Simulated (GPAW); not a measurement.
# CrO2: what the settings do to the optical spectrum

Settings are changed, step by step, from a base run on CrO2.

Program: GPAW 26.7.0. Level of theory: DFT, PBE, plane-wave PAW (GPAW data sets), scalar-relativistic, RPA, optical limit. Results are calculated unless marked as measured.

### 1. The starting structure

The structure is tetragonal, space group P4_2/mnm (No. 136). Conventional cell: a = 4.421 Å, b = 4.421 Å, c = 2.917 Å, α = 90.00°, β = 90.00°, γ = 90.00°. Nearest to Cr lie 6 O at 1.88 to 1.92 Å. O has 3 Cr at 1.88 to 1.92 Å nearest. Farther neighbours and most contacts between anions are not listed.

### 2. Ground state

First the ground state: is it a metal or has it a gap?

This step: DFT, PBE, plane-wave PAW (GPAW data sets), scalar-relativistic, ground state (GPAW 26.7.0).

File gs.py:

```python
from ase import Atoms
from ase.dft.bandgap import bandgap
from gpaw import GPAW, PW, FermiDirac

atoms = Atoms(['Cr', 'Cr', 'O', 'O', 'O', 'O'],
              cell=[[4.421000000000, 0.000000000000, 0.000000000000],
                    [0.000000000000, 4.421000000000, 0.000000000000],
                    [0.000000000000, 0.000000000000, 2.917000000000]],
              scaled_positions=[[0.500000000000, 0.500000000000, 0.500000000000],
                                [0.000000000000, 0.000000000000, 0.000000000000],
                                [0.801000000000, 0.199000000000, 0.500000000000],
                                [0.699000000000, 0.699000000000, 0.000000000000],
                                [0.199000000000, 0.801000000000, 0.500000000000],
                                [0.301000000000, 0.301000000000, 0.000000000000]],
              pbc=[True, True, True])
atoms.set_initial_magnetic_moments([3.0, 3.0, 0.0, 0.0, 0.0, 0.0])
atoms.calc = GPAW(mode=PW(500), xc='PBE', kpts={'size': (5, 5, 8), 'gamma': True},
                  occupations=FermiDirac(0.05), maxiter=150, txt='gs.txt')
print('energy (eV)', atoms.get_potential_energy())
print('Fermi level (eV)', atoms.calc.get_fermi_level())
print('valence electrons', atoms.calc.get_number_of_electrons())
print('gap (eV)', bandgap(atoms.calc, output=None)[0])
print('direct gap (eV)', bandgap(atoms.calc, direct=True, output=None)[0])
print('moments', atoms.get_magnetic_moments().round(3).tolist())
atoms.calc.write('gs.gpw')
```

Started as:

```bash
OMP_NUM_THREADS=1 python gs.py
```

Numbers of over 12 decimals in the logs are rounded to 6 here.

The program printed:

```text
__  _  _
 | _ |_)|_||  |
 |__||  | ||/\| - 26.7.0

Versions:
  Python: 3.12.14
  ASE:    3.29.0
  Numpy:  2.5.5
  Scipy:  1.18.1
  Libxc:  7.0.0

Input parameters:
  mode=PW(ecut=500.0),
  kpts=MonkhorstPack(size=(5, 5, 8), gamma=True),
  maxiter=150,
  occupations=Occupations(name='fermi-dirac', width=0.05, fixmagmom=False),
  xc=XC(name='PBE')

Diagonalizing LCAO Hamiltonian
Converting LCAO to pw mode
[...]
|         25 |        11.258 |     0.000 |        12.440 |     0.000 |
|        ... |               |           |               |           |
|         29 |        15.047 |     0.000 |        17.190 |     0.000 |

No gap
No difference between direct/indirect transitions

--- standard output ---
energy (eV) -48.719699
Fermi level (eV) 6.498510
valence electrons 36.0
gap (eV) 0.0
direct gap (eV) 0.0
moments [2.06, 2.06, -0.059, -0.059, -0.059, -0.059]
[key lines of the parts left out:]
Converged in 13 steps
Free energy:     -48.726580
dipole moment: (-11.076558, -11.076558, -23.727522)  # |e|*Ang
```

Run time: 76 s. Hardware: 1 thread of Arm Neoverse V2, shared host; peak memory 0.23 GiB.

Numbers from this step:

| Quantity | Value |
| --- | --- |
| energy | -48.72 eV |
| Fermi energy | 6.499 eV |
| electrons | 36 |
| site moments | 2.06, 2.06, -0.059, -0.059, -0.059, -0.059 μB |

There are states at the Fermi level within the smearing, so the occupations stay smeared and the carriers get a Drude term.

### 3. Bands for the response

The response needs many more empty bands than the density does.

This step: DFT, PBE, plane-wave PAW (GPAW data sets), scalar-relativistic, bands at fixed density (GPAW 26.7.0).

File nscf.py:

```python
from ase.dft.bandgap import bandgap
from gpaw import GPAW, FermiDirac

calc = GPAW('gs.gpw').fixed_density(kpts={'size': (8, 8, 12), 'gamma': True}, nbands=45, convergence={'bands': 39},
                                    occupations=FermiDirac(0.05), txt='nscf.txt')
print('gap (eV)', bandgap(calc, output=None)[0])
print('direct gap (eV)', bandgap(calc, direct=True, output=None)[0])
print('top band over the Fermi level (eV)', min(calc.get_eigenvalues(kpt=k)[38] for k in range(len(calc.get_ibz_k_points()))) - calc.get_fermi_level())
calc.write('full.gpw', mode='all')
```

Started as:

```bash
OMP_NUM_THREADS=1 python nscf.py
```

The program printed:

```text
Diagonalizing LCAO Hamiltonian
Converting LCAO to pw mode
convergence criteria:
- Maximum integral of absolute [eigenst]ate change: 4e-08 eV^2 / valence electron
maximum number of iterations: 150

SCF iterations
|iter     |      energy | eigst |  dens |  magmom |
|iter:   1||             | +2.58 |       |  +4.0000|
|iter:   2||             | +1.57 |       |  +4.0000|
|iter:   3||             | +1.45 |       |  +4.0000|
[...]
|iter:  36||             | -6.94 |       |  +4.0000|
|iter:  37||             | -7.17 |       |  +4.0000|
|iter:  38||             | -7.43c|       |  +4.0000|
SCF steps: 38
  __  _  _
 | _ |_)|_||  |
 |__||  | ||/\| - 26.7.0

Versions:
  Python: 3.12.14
  ASE:    3.29.0
  Numpy:  2.5.5
  Scipy:  1.18.1
  Libxc:  7.0.0

Input parameters:
  mode=PW(ecut=500.0),
  convergence={'bands': 39},
  gpts=array([24, 24, 16]),
  kpts=MonkhorstPack(size=(8, 8, 12), gamma=True),
  maxiter=150,
  nbands=45,
  occupations=Occupations(name='fermi-dirac', width=0.05, fixmagmom=False),
  parallel={},
  xc=XC(name='PBE')

--- standard output ---
gap (eV) 0.0
direct gap (eV) 0.0
top band over the Fermi level (eV) 15.855890
```

Elapsed: 11 min, on 1 thread; peak memory 0.55 GiB.

### 4. Dielectric function, RPA

Transitions between filled and empty bands, summed over the zone, give the optical response, so mesh, band count and broadening shape it.

The induced potential is part of this response.

This step: DFT, PBE, plane-wave PAW (GPAW data sets), scalar-relativistic, RPA, optical limit (GPAW 26.7.0).

File df.py:

```python
from gpaw.response.df import DielectricFunction

df = DielectricFunction('full.gpw', frequencies={'type': 'nonlinear', 'domega0': 0.03, 'omega2': 8},
                        ecut=30,
                        eta=0.1,
                        nbands=39,
                        rate=0.2,
                        txt='df.txt')
for direction in ['x', 'z']:
    df.get_dielectric_function(xc='RPA', direction=direction, filename=f'df_{direction}.csv')
```

Started as:

```bash
OMP_NUM_THREADS=1 python df.py
```

The program printed:

```text
Using integrator: PointIntegrator
NonLinearFrequencyDescriptor(from 0.000 to 36.247 eV, 421 points)
Nonperiodic BCs:  [False False False]
Using integrator: PointIntegrator
NonLinearFrequencyDescriptor(from 0.000 to 36.247 eV, 421 points)
Nonperiodic BCs:  [False False False]
Using integrator: PointIntegrator

Calculating chi0 body with:
    Ground state adapter containing:
    Number of spins: 2
    Number of kpoints: 768
    Number of irreducible kpoints: 147
    Number of completely occupied states: 16
    Number of partially occupied states: 22

[...]
Integral kind: spectral function wings

Calculating drude chi0 with:
    Number of frequency points:421
    Plasma frequency decay rate: 0.2 eV

    Ground state adapter containing:
    Number of spins: 2
    Number of kpoints: 768
    Number of irreducible kpoints: 147
    Number of completely occupied states: 16
    Number of partially occupied states: 22

Symmetries of q_c:
    Direct symmetries (Uq -> q): 8
    Indirect symmetries (TUq -> q): 0
In total 8 allowed symmetries.

147 groups of equivalent kpoints. 80.859375% reduction.

Integral kind: intraband
Plasma frequency:
[[1.6 -0.j 0.02+0.j 0.  +0.j]
 [0.02+0.j 1.6 -0.j 0.  +0.j]
 [0.  +0.j 0.  +0.j 1.83-0.j]]
```

The job ended after 56 s (1 thread; peak memory 0.28 GiB).

The Im ε has structure finer than the step of the table below, so its rows give means over 0.5 eV, whole bins alone (the curve runs from 0.619 to 15.8 eV). Peaks (eV: height): E ∥ x 2.74: 8.83, 9.48: 8.22, 14.31: 4.63; E ∥ z 3.85: 8.66, 5.92: 7.89, 9.82: 10.2.

Sum at mesh points, not converged in k. The Im ε by photon energy; means over each step:

```
photon energy (eV)  E ∥ x  E ∥ z
               1.0   10.8   13.0
               1.5   5.00   4.42
               2.0   5.66   2.37
               2.5   7.43   5.56
               3.0   7.50   7.19
               3.5   7.12   8.11
               4.0   6.25   8.20
               4.5   5.56   6.36
               5.0   5.59   5.91
               5.5   5.71   6.42
               6.0   5.49   7.31
               6.5   4.69   7.06
               7.0   4.35   7.04
               7.5   3.09   6.38
               8.0   2.47   4.52
               8.5   2.62   3.62
               9.0   4.41   3.62
               9.5   7.59   5.65
              10.0   5.47   7.53
              10.5   2.86   3.13
              11.0   2.67   2.29
              11.5   3.27   1.82
              12.0   3.81   1.86
              12.5   3.96   1.80
              13.0   3.76   1.62
              13.5   3.47   2.12
              14.0   4.30   2.50
              14.5   4.47   2.70
              15.0   4.40   3.81
              15.5   3.71   4.73
```

### 5. Local-field cutoff, 130 eV

The size of the dielectric matrix is changed.

File df.py:

```python
from gpaw.response.df import DielectricFunction

df = DielectricFunction('full.gpw', frequencies={'type': 'nonlinear', 'domega0': 0.03, 'omega2': 8},
                        ecut=130,
                        eta=0.1,
                        nbands=39,
                        rate=0.2,
                        txt='df.txt')
for direction in ['z']:
    df.get_dielectric_function(xc='RPA', direction=direction, filename=f'df_{direction}.csv')
```

Started as:

```bash
OMP_NUM_THREADS=1 python df.py
```

The program printed:

```text
Using integrator: PointIntegrator
NonLinearFrequencyDescriptor(from 0.000 to 36.247 eV, 421 points)
Nonperiodic BCs:  [False False False]
Using integrator: PointIntegrator
NonLinearFrequencyDescriptor(from 0.000 to 36.247 eV, 421 points)
Nonperiodic BCs:  [False False False]
Using integrator: PointIntegrator

Calculating chi0 body with:
    Ground state adapter containing:
    Number of spins: 2
    Number of kpoints: 768
    Number of irreducible kpoints: 147
    Number of completely occupied states: 16
    Number of partially occupied states: 22

[...]
Integral kind: spectral function wings

Calculating drude chi0 with:
    Number of frequency points:421
    Plasma frequency decay rate: 0.2 eV

    Ground state adapter containing:
    Number of spins: 2
    Number of kpoints: 768
    Number of irreducible kpoints: 147
    Number of completely occupied states: 16
    Number of partially occupied states: 22

Symmetries of q_c:
    Direct symmetries (Uq -> q): 8
    Indirect symmetries (TUq -> q): 0
In total 8 allowed symmetries.

147 groups of equivalent kpoints. 80.859375% reduction.

Integral kind: intraband
Plasma frequency:
[[1.6 -0.j 0.02+0.j 0.  +0.j]
 [0.02+0.j 1.6 -0.j 0.  +0.j]
 [0.  +0.j 0.  +0.j 1.83-0.j]]
```

Run time: 71 s. Hardware: 1 thread; peak memory 0.89 GiB.

Read-outs, printed or worked out from the files:

```
centre of weight of the main loss peak, E along z : 12.32 eV
```

The Im ε has structure finer than the step of the table below, so its rows give means over 0.5 eV, whole bins alone (the curve runs from 0.619 to 15.8 eV). Peaks (eV: height): base run 3.85: 8.66, 5.92: 7.89, 9.82: 10.2; local-field cutoff, 130 eV 3.85: 8.53, 5.92: 7.48, 10.24: 4.43.

The runs together. The Im ε by photon energy; means over each step:

| photon energy (eV) | base run | local-field cutoff, 130 eV |
| --- | --- | --- |
| 1.0 | 13.0 | 13.0 |
| 1.5 | 4.42 | 4.40 |
| 2.0 | 2.37 | 2.36 |
| 2.5 | 5.56 | 5.53 |
| 3.0 | 7.19 | 7.12 |
| 3.5 | 8.11 | 8.04 |
| 4.0 | 8.20 | 8.05 |
| 4.5 | 6.36 | 6.18 |
| 5.0 | 5.91 | 5.66 |
| 5.5 | 6.42 | 6.07 |
| 6.0 | 7.31 | 6.92 |
| 6.5 | 7.06 | 6.63 |
| 7.0 | 7.04 | 6.69 |
| 7.5 | 6.38 | 6.28 |
| 8.0 | 4.52 | 4.72 |
| 8.5 | 3.62 | 3.14 |
| 9.0 | 3.62 | 2.68 |
| 9.5 | 5.65 | 2.28 |
| 10.0 | 7.53 | 3.34 |
| 10.5 | 3.13 | 3.79 |
| 11.0 | 2.29 | 2.72 |
| 11.5 | 1.82 | 2.04 |
| 12.0 | 1.86 | 1.89 |
| 12.5 | 1.80 | 1.80 |
| 13.0 | 1.62 | 1.54 |
| 13.5 | 2.12 | 1.76 |
| 14.0 | 2.50 | 1.95 |
| 14.5 | 2.70 | 1.97 |
| 15.0 | 3.81 | 2.33 |
| 15.5 | 4.73 | 2.69 |

### 6. Broadening, 0.5 eV

Only the lines' width or shape changes, not the transitions.

File df.py:

```python
from gpaw.response.df import DielectricFunction

df = DielectricFunction('full.gpw', frequencies={'type': 'nonlinear', 'domega0': 0.03, 'omega2': 8},
                        ecut=30,
                        eta=0.5,
                        nbands=39,
                        rate=0.2,
                        txt='df.txt')
for direction in ['x']:
    df.get_dielectric_function(xc='RPA', direction=direction, filename=f'df_{direction}.csv')
```

Started as:

```bash
OMP_NUM_THREADS=1 python df.py
```

The program printed:

```text
Using integrator: PointIntegrator
NonLinearFrequencyDescriptor(from 0.000 to 36.247 eV, 421 points)
Nonperiodic BCs:  [False False False]
Using integrator: PointIntegrator
NonLinearFrequencyDescriptor(from 0.000 to 36.247 eV, 421 points)
Nonperiodic BCs:  [False False False]
Using integrator: PointIntegrator

Calculating chi0 body with:
    Ground state adapter containing:
    Number of spins: 2
    Number of kpoints: 768
    Number of irreducible kpoints: 147
    Number of completely occupied states: 16
    Number of partially occupied states: 22

[...]
Integral kind: spectral function wings

Calculating drude chi0 with:
    Number of frequency points:421
    Plasma frequency decay rate: 0.2 eV

    Ground state adapter containing:
    Number of spins: 2
    Number of kpoints: 768
    Number of irreducible kpoints: 147
    Number of completely occupied states: 16
    Number of partially occupied states: 22

Symmetries of q_c:
    Direct symmetries (Uq -> q): 8
    Indirect symmetries (TUq -> q): 0
In total 8 allowed symmetries.

147 groups of equivalent kpoints. 80.859375% reduction.

Integral kind: intraband
Plasma frequency:
[[1.6 -0.j 0.02+0.j 0.  +0.j]
 [0.02+0.j 1.6 -0.j 0.  +0.j]
 [0.  +0.j 0.  +0.j 1.83-0.j]]
```

It took 56 s on 1 thread; peak memory 0.28 GiB.

The runs together. Im ε against photon energy; read off at these points:

| photon energy (eV) | base run | broadening, 0.5 eV |
| --- | --- | --- |
| 1.00 | 11.4 | 8.80 |
| 1.50 | 4.44 | 6.00 |
| 2.00 | 5.34 | 5.70 |
| 2.50 | 6.80 | 6.35 |
| 2.74 | 8.83 | 6.54 |
| 2.82 | 8.32 | 6.55 |
| 3.00 | 7.41 | 6.51 |
| 3.50 | 7.24 | 6.27 |
| 4.00 | 6.08 | 5.83 |
| 4.50 | 5.66 | 5.45 |
| 5.00 | 5.75 | 5.30 |
| 5.50 | 5.90 | 5.24 |
| 5.77 | 6.03 | 5.17 |
| 6.00 | 5.66 | 4.99 |
| 6.50 | 4.93 | 4.53 |
| 7.00 | 4.56 | 4.07 |
| 7.50 | 3.09 | 3.45 |
| 8.00 | 2.52 | 3.12 |
| 8.50 | 2.47 | 3.35 |
| 9.00 | 4.32 | 4.34 |
| 9.50 | 8.20 | 5.39 |
| 9.62 | 7.90 | 5.42 |
| 10.00 | 5.11 | 4.70 |
| 10.50 | 2.77 | 3.53 |
| 11.00 | 2.60 | 3.18 |
| 11.50 | 3.40 | 3.33 |
| 12.00 | 3.86 | 3.58 |
| 12.50 | 3.90 | 3.69 |
| 13.00 | 3.74 | 3.63 |
| 13.50 | 3.37 | 3.60 |
| 14.00 | 4.38 | 3.86 |
| 14.31 | 4.63 | 3.95 |
| 14.50 | 4.39 | 3.95 |
| 15.00 | 4.51 | 3.77 |
| 15.50 | 3.70 | 3.29 |

The most distinct maxima of the Im ε (base run) lie at 2.74, 9.48 and 14.31 eV, the highest at 2.74 eV. 

(Part 1 of 2 ends here.)

[Machine, clock and banner lines and Python warnings are left out of the logs.]

[Logs are printed without paths, hosts, clocks, repeated set-up lines and the standing remarks that a program may print on its own settings, such as how far it seeks lower states.]

[Hosts, paths, dates, database ids (printed as entryN), source tags and the programs' standing remarks are cut or masked in the printed files.]
